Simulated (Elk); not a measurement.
# Ca2NiN2: moments or none, part 3 of 3

Aim: find out whether Ca2NiN2 carries moments when they start parallel, and what they gain.

Elk 11.2.3 (patched build); LDA (Perdew-Wang); all-electron APW+lo, Dirac cores, scalar-relativistic bands.

So far. Step 3 (Start 2: no spin polarisation): It lies 0.847 meV a seeded atom over the first start. Step 4 (An attempt with other settings): The limit on cycles came before convergence; raising it mends this.

## (6) The lowest state with spin–orbit coupling

Level of this step: LDA (Perdew-Wang); all-electron APW+lo, Dirac cores, scalar-relativistic bands with second-variational spin-orbit coupling (Elk).

Orbital moments arise only with spin–orbit coupling, and measured moments hold them.

The run goes on from the saved lowest state, with the moments along the z axis of the cell.

File elk.in:

```
tasks
  1
  15

xctype
  3

rgkmax
  7.0

nempty
  5

swidth
  0.005

reducebf
  0.6

epsengy
  1e-05

maxscl
  100

lmaxi
  3

spinpol
  .true.

spinorb
  .true.

cmagz
  .true.

sppath
  './'

avec
  -3.37510755037 3.37510755037 11.52216095927
  3.37510755037 -3.37510755037 11.52216095927
  3.37510755037 3.37510755037 -11.52216095927

atoms
  3
  'Ca.in'
  2
  0.3468100000 0.3468100000 0.0000000000   0.000000 0.000000 0.000000
  0.6531900000 0.6531900000 0.0000000000   0.000000 0.000000 0.000000
  'Ni.in'
  1
  0.0000000000 0.0000000000 0.0000000000   0.000000 0.000000 -0.000200
  'N.in'
  2
  0.1433100000 0.1433100000 0.0000000000   0.000000 0.000000 0.000000
  0.8566900000 0.8566900000 0.0000000000   0.000000 0.000000 0.000000

ngridk
  8 8 8
```

Run with:

```console
$ OMP_NUM_THREADS=2 elk
```

Numbers of over 12 decimals in the logs are rounded to 6 here.

What it wrote:

```text
Warning(linengy): could not find 1 linearisation energies in s.c. loop 2
Warning(linengy): could not find 1 linearisation energies in s.c. loop 3
Warning(linengy): could not find 1 linearisation energies in s.c. loop 4
Warning(linengy): could not find 1 linearisation energies in s.c. loop 5
Warning(linengy): could not find 1 linearisation energies in s.c. loop 6
Warning(linengy): could not find 1 linearisation energies in s.c. loop 7
Warning(linengy): could not find 1 linearisation energies in s.c. loop 8
Warning(linengy): could not find 1 linearisation energies in s.c. loop 9
Warning(linengy): could not find 1 linearisation energies in s.c. loop 10
Warning(linengy): could not find 1 linearisation energies in s.c. loop 11
Warning(linengy): could not find 1 linearisation energies in s.c. loop 12
Warning(linengy): could not find 1 linearisation energies in s.c. loop 13
Warning(linengy): could not find 1 linearisation energies in s.c. loop 14
Warning(linengy): could not find 1 linearisation energies in s.c. loop 15
Warning(linengy): could not find 1 linearisation energies in s.c. loop 16
Warning(linengy): could not find 1 linearisation energies in s.c. loop 17
Warning(gndstate): core states of species 2 leak from the muffin-tin :   0.4927990832E-02
Warning(chksvso): spin-orbit splittings by the second variation are low [figures from our tests cut]: local-orbitals by j (lorbdm 7 and 8, zora) mend levels alone
Warning(init1): few empty states an atom for a second variation :    5.000000000
 they are its basis, with spin, DFT+U, afieldc (12 by default), in Hartree-Fock and RDMFT; 30 and more for pressures
Warning(linengy): could not find 1 linearisation energies in s.c. loop 1

--- INFO.OUT ---
┌─────────────────────────┐
│ Elk code version 11.2.3 │
└─────────────────────────┘

All units are atomic (Hartree, Bohr, etc.)

┌──────────────────────────────────────────┐
│ Ground-state run resuming from STATE.OUT │
└──────────────────────────────────────────┘

Lattice vectors :
  -3.375107550       3.375107550       11.52216096
   3.375107550      -3.375107550       11.52216096
   3.375107550       3.375107550      -11.52216096

Species : 1 (Ca)
 parameters loaded from : Ca.in
 name : calcium
 nuclear charge    :   -20.00000000
 electronic charge :    20.00000000
 atomic mass :    73057.72475
 muffin-tin radius :    2.400000000
 number of radial points in muffin-tin :    497
 inner part over the whole radius :   0.9816249601E-02
 number on inner part of muffin-tin    :    349
 approximate nuclear radius :   0.6614485811E-04
 number of mesh points to nuclear radius :    161
 atomic positions (lattice), magnetic fields (Cartesian) :
  1 :   0.34681000  0.34681000  0.00000000    0.00000000  0.00000000  0.00000000
  2 :  -0.34681000 -0.34681000  0.00000000    0.00000000  0.00000000  0.00000000

Species : 2 (Ni)
 parameters loaded from : Ni.in
 name : nickel
 nuclear charge    :   -28.00000000
 electronic charge :    28.00000000
 atomic mass :    106991.5231
 muffin-tin radius :    1.858561014
 number of radial points in muffin-tin :    497
 inner part over the whole radius :   0.9767508713E-02
 number on inner part of muffin-tin    :    348
 approximate nuclear radius :   0.7325707712E-04
 number of mesh points to nuclear radius :    171
 atomic positions (lattice), magnetic fields (Cartesian) :
  1 :   0.00000000  0.00000000  0.00000000    0.00000000  0.00000000  0.00000000

Species : 3 (N)
 parameters loaded from : N.in
 name : nitrogen
 nuclear charge    :   -7.000000000
 electronic charge :    7.000000000
 atomic mass :    25532.65216
 muffin-tin radius :    1.393920760
 number of radial points in muffin-tin :    297
 inner part over the whole radius :   0.9750584875E-02
 number on inner part of muffin-tin    :    202
 approximate nuclear radius :   0.4939692610E-04
 number of mesh points to nuclear radius :     87
 atomic positions (lattice), magnetic fields (Cartesian) :
  1 :   0.14331000  0.14331000  0.00000000    0.00000000  0.00000000  0.00000000
  2 :  -0.14331000 -0.14331000  0.00000000    0.00000000  0.00000000  0.00000000

Total number of atoms per unit cell :    5
Total muffin-tin volume :    165.3933371
 ratio of muffin-tin to unit cell volume :   0.3150277764

Spin treatment :
 spin-polarised
 spin-orbit coupling
 global magnetic field (Cartesian) :    0.000000000       0.000000000       0.000000000
 collinear magnetisation in z-direction

Number of Bravais lattice symmetries :   16
Number of crystal symmetries         :    8
Crystal has inversion symmetry
Real symmetric eigensolver will be used

k-point grid :      8     8     8
k-point offset :    0.000000000       0.000000000       0.000000000
k-point set is reduced with full crystal symmetry group
Total number of k-points :       78

Muffin-tin radius times maximum |G+k| :    7.000000000
 using average radius
Maximum |G+k| for APW functions       :    3.705114182
Maximum (1/2)|G+k|²                   :    6.863935551
Maximum |G| for potential and density :    12.00000000
Constant for pseudocharge density :    7
 order of it for each species :   14  14  14
 order of it for pair densities of each species (exact exchange by exxq0 0: 14) :   14   9   4
Radial integration step length :    1

G-vector grid sizes :     48    48    48
Number of G-vectors :    15265

Maximum angular momentum used for
 APW functions            :    8
 outer part of muffin-tin :    6
 inner part of muffin-tin :    3

Number of empty states         :     25
Total number of valence states :     98
Total number of core states    :     36

Third-order local-orbitals added for an l without core states : T
Total number of local-orbitals :     54

Exchange-correlation functional :      3     0     0
 Perdew-Wang/Ceperley-Alder, Phys. Rev. B 45, 13244 (1992)
 gradient requirement :    0
 local density approximation (LDA)

Smearing type :    3
 Fermi-Dirac
Smearing width :   0.5000000000E-02
Effective electronic temperature (K) :    1578.875124

Mixing type :    3
 Broyden mixing, J. Phys. A: Math. Gen. 17, L317 (1984)

Potential read in from STATE.OUT

┌──────────────────────────────┐
│ Self-consistent loop started │
└──────────────────────────────┘

[... earlier loops left out ...]

┌──────────────────┐
│ Loop number : 17 │
└──────────────────┘

Energies :
 Fermi                       :     0.195002
 sum of occupied eigenvalues :     -1716.9239538940
 electron kinetic            :      3017.1605310392
 core electron kinetic       :      2746.8441903873
 Coulomb                     :     -5858.8895320948
 Coulomb potential           :     -4544.8317985093
 nuclear-nuclear             :     -453.18080449002
 electron-nuclear            :     -6277.5562398330
 Hartree                     :      871.84751222817
 Madelung                    :     -3586.4736328402
 xc potential                :     -189.24985591462
 xc effective B-field        :    -0.28304105879724E-02
 external B-field            :      0.000000
 exchange                    :     -136.45889068449
 correlation                 :     -6.616671
 electron entropic           :    -0.83147963202972E-02
 total energy                :     -2984.8128772066
 (external B-field energy excluded from total)

Density of states at Fermi energy :    105.4173398
 (states/Hartree/unit cell)

Estimated indirect band gap :   0.6939782883E-03
 from k-point 54 to k-point 24
Estimated direct band gap   :   0.2301461566E-02
 at k-point 14

Charges :
 core                        :    36.00000000
 valence                     :    46.00000000
 interstitial                :    9.180518659
 muffin-tins (core leakage)
  species : 1 (Ca)
   atom 1                    :    18.26287787     ( -0.3473821911E-05)
   atom 2                    :    18.26287787     ( -0.3473821911E-05)
  species : 2 (Ni)
   atom 1                    :    25.99599335     (  0.4927990832E-02)
  species : 3 (N)
   atom 1                    :    5.148866121     (  0.9840201979E-05)
   atom 2                    :    5.148866121     (  0.9840201979E-05)
 total in muffin-tins        :    72.81948134
 total calculated charge     :    81.99498965
 total charge                :    82.00000000
 error                       :   0.5010345561E-02

Moments :
 interstitial                :   0.9425341510E-01
 muffin-tins
  species : 1 (Ca)
   atom 1                    :   0.9469755100E-02
   atom 2                    :   0.9469755100E-02
  species : 2 (Ni)
   atom 1                    :   0.2841953352
  species : 3 (N)
   atom 1                    :   0.5596572777E-01
   atom 2                    :   0.5596572777E-01
 total in muffin-tins        :   0.4150663009
 total moment                :   0.5093197160

┌──────────────────────────────┐
│ Self-consistent loop stopped │
└──────────────────────────────┘

Warning : core states of species 2 leak from the muffin-tin :   0.4927990832E-02

Wrote STATE.OUT
```

The job ended after 4.6 min (2 threads of AMD EPYC 7R13 (Zen 3), shared host; peak memory 0.2 GiB).

Spin moment in the muffin-tin sphere by atom:

```tsv
atom	spin moment in the muffin-tin sphere (μB)
Ca1	0.009
Ca2	0.009
Ni3	0.284
N4	0.056
N5	0.056
```

Numbers from this step:

```yaml
density_of_states_at_the_fermi_level: 3.874 states/eV/cell
moment_between_the_spheres: 0.09425 μB
magnetization: 0.5093 μB
final_state: ferromagnetic
```

Orbital moment <L> in the sphere by atom:

```tsv
atom	x (μB)	y (μB)	z (μB)	size
Ca1	0.0000	0.0000	-0.0002	0.0002
Ca2	0.0000	0.0000	-0.0002	0.0002
Ni3	0.0000	0.0000	0.0122	0.0122
N4	0.0000	0.0000	-0.0003	0.0003
N5	0.0000	0.0000	-0.0003	0.0003
```

## (7) Results

```json
{
  "lower run": "with moments",
  "largest site moment": "0.326 μB",
  "energy gained by spin polarisation": "0.847 meV a seeded atom",
  "with spin–orbit coupling: largest spin moment and its orbital moment": "0.284 and 0.0122 μB"
}
```

The crystal holds moments, up to 0.326 μB, and gains 0.847 meV a seeded atom by them. Spin polarisation gains little. The orbital moment is almost quenched. No antiferromagnetic order was tried, so the session says nothing on how the moments order. A linearisation energy was not found in some loops, which can move the energies.

[Logs and program files are shortened in this print: banners, set-up blocks, solver, clock and traceback lines can be left out without a mark of their own.]

[Logs are printed without paths, hosts, clocks, repeated set-up lines and the standing remarks that a program may print on its own settings, such as how far it seeks lower states.]

[Hosts, paths, dates, database ids (printed as entryN), source tags and the programs' standing remarks are cut or masked in the printed files.]

[Where a cell is said to come from a database of computed structures, the database is the Materials Project.]
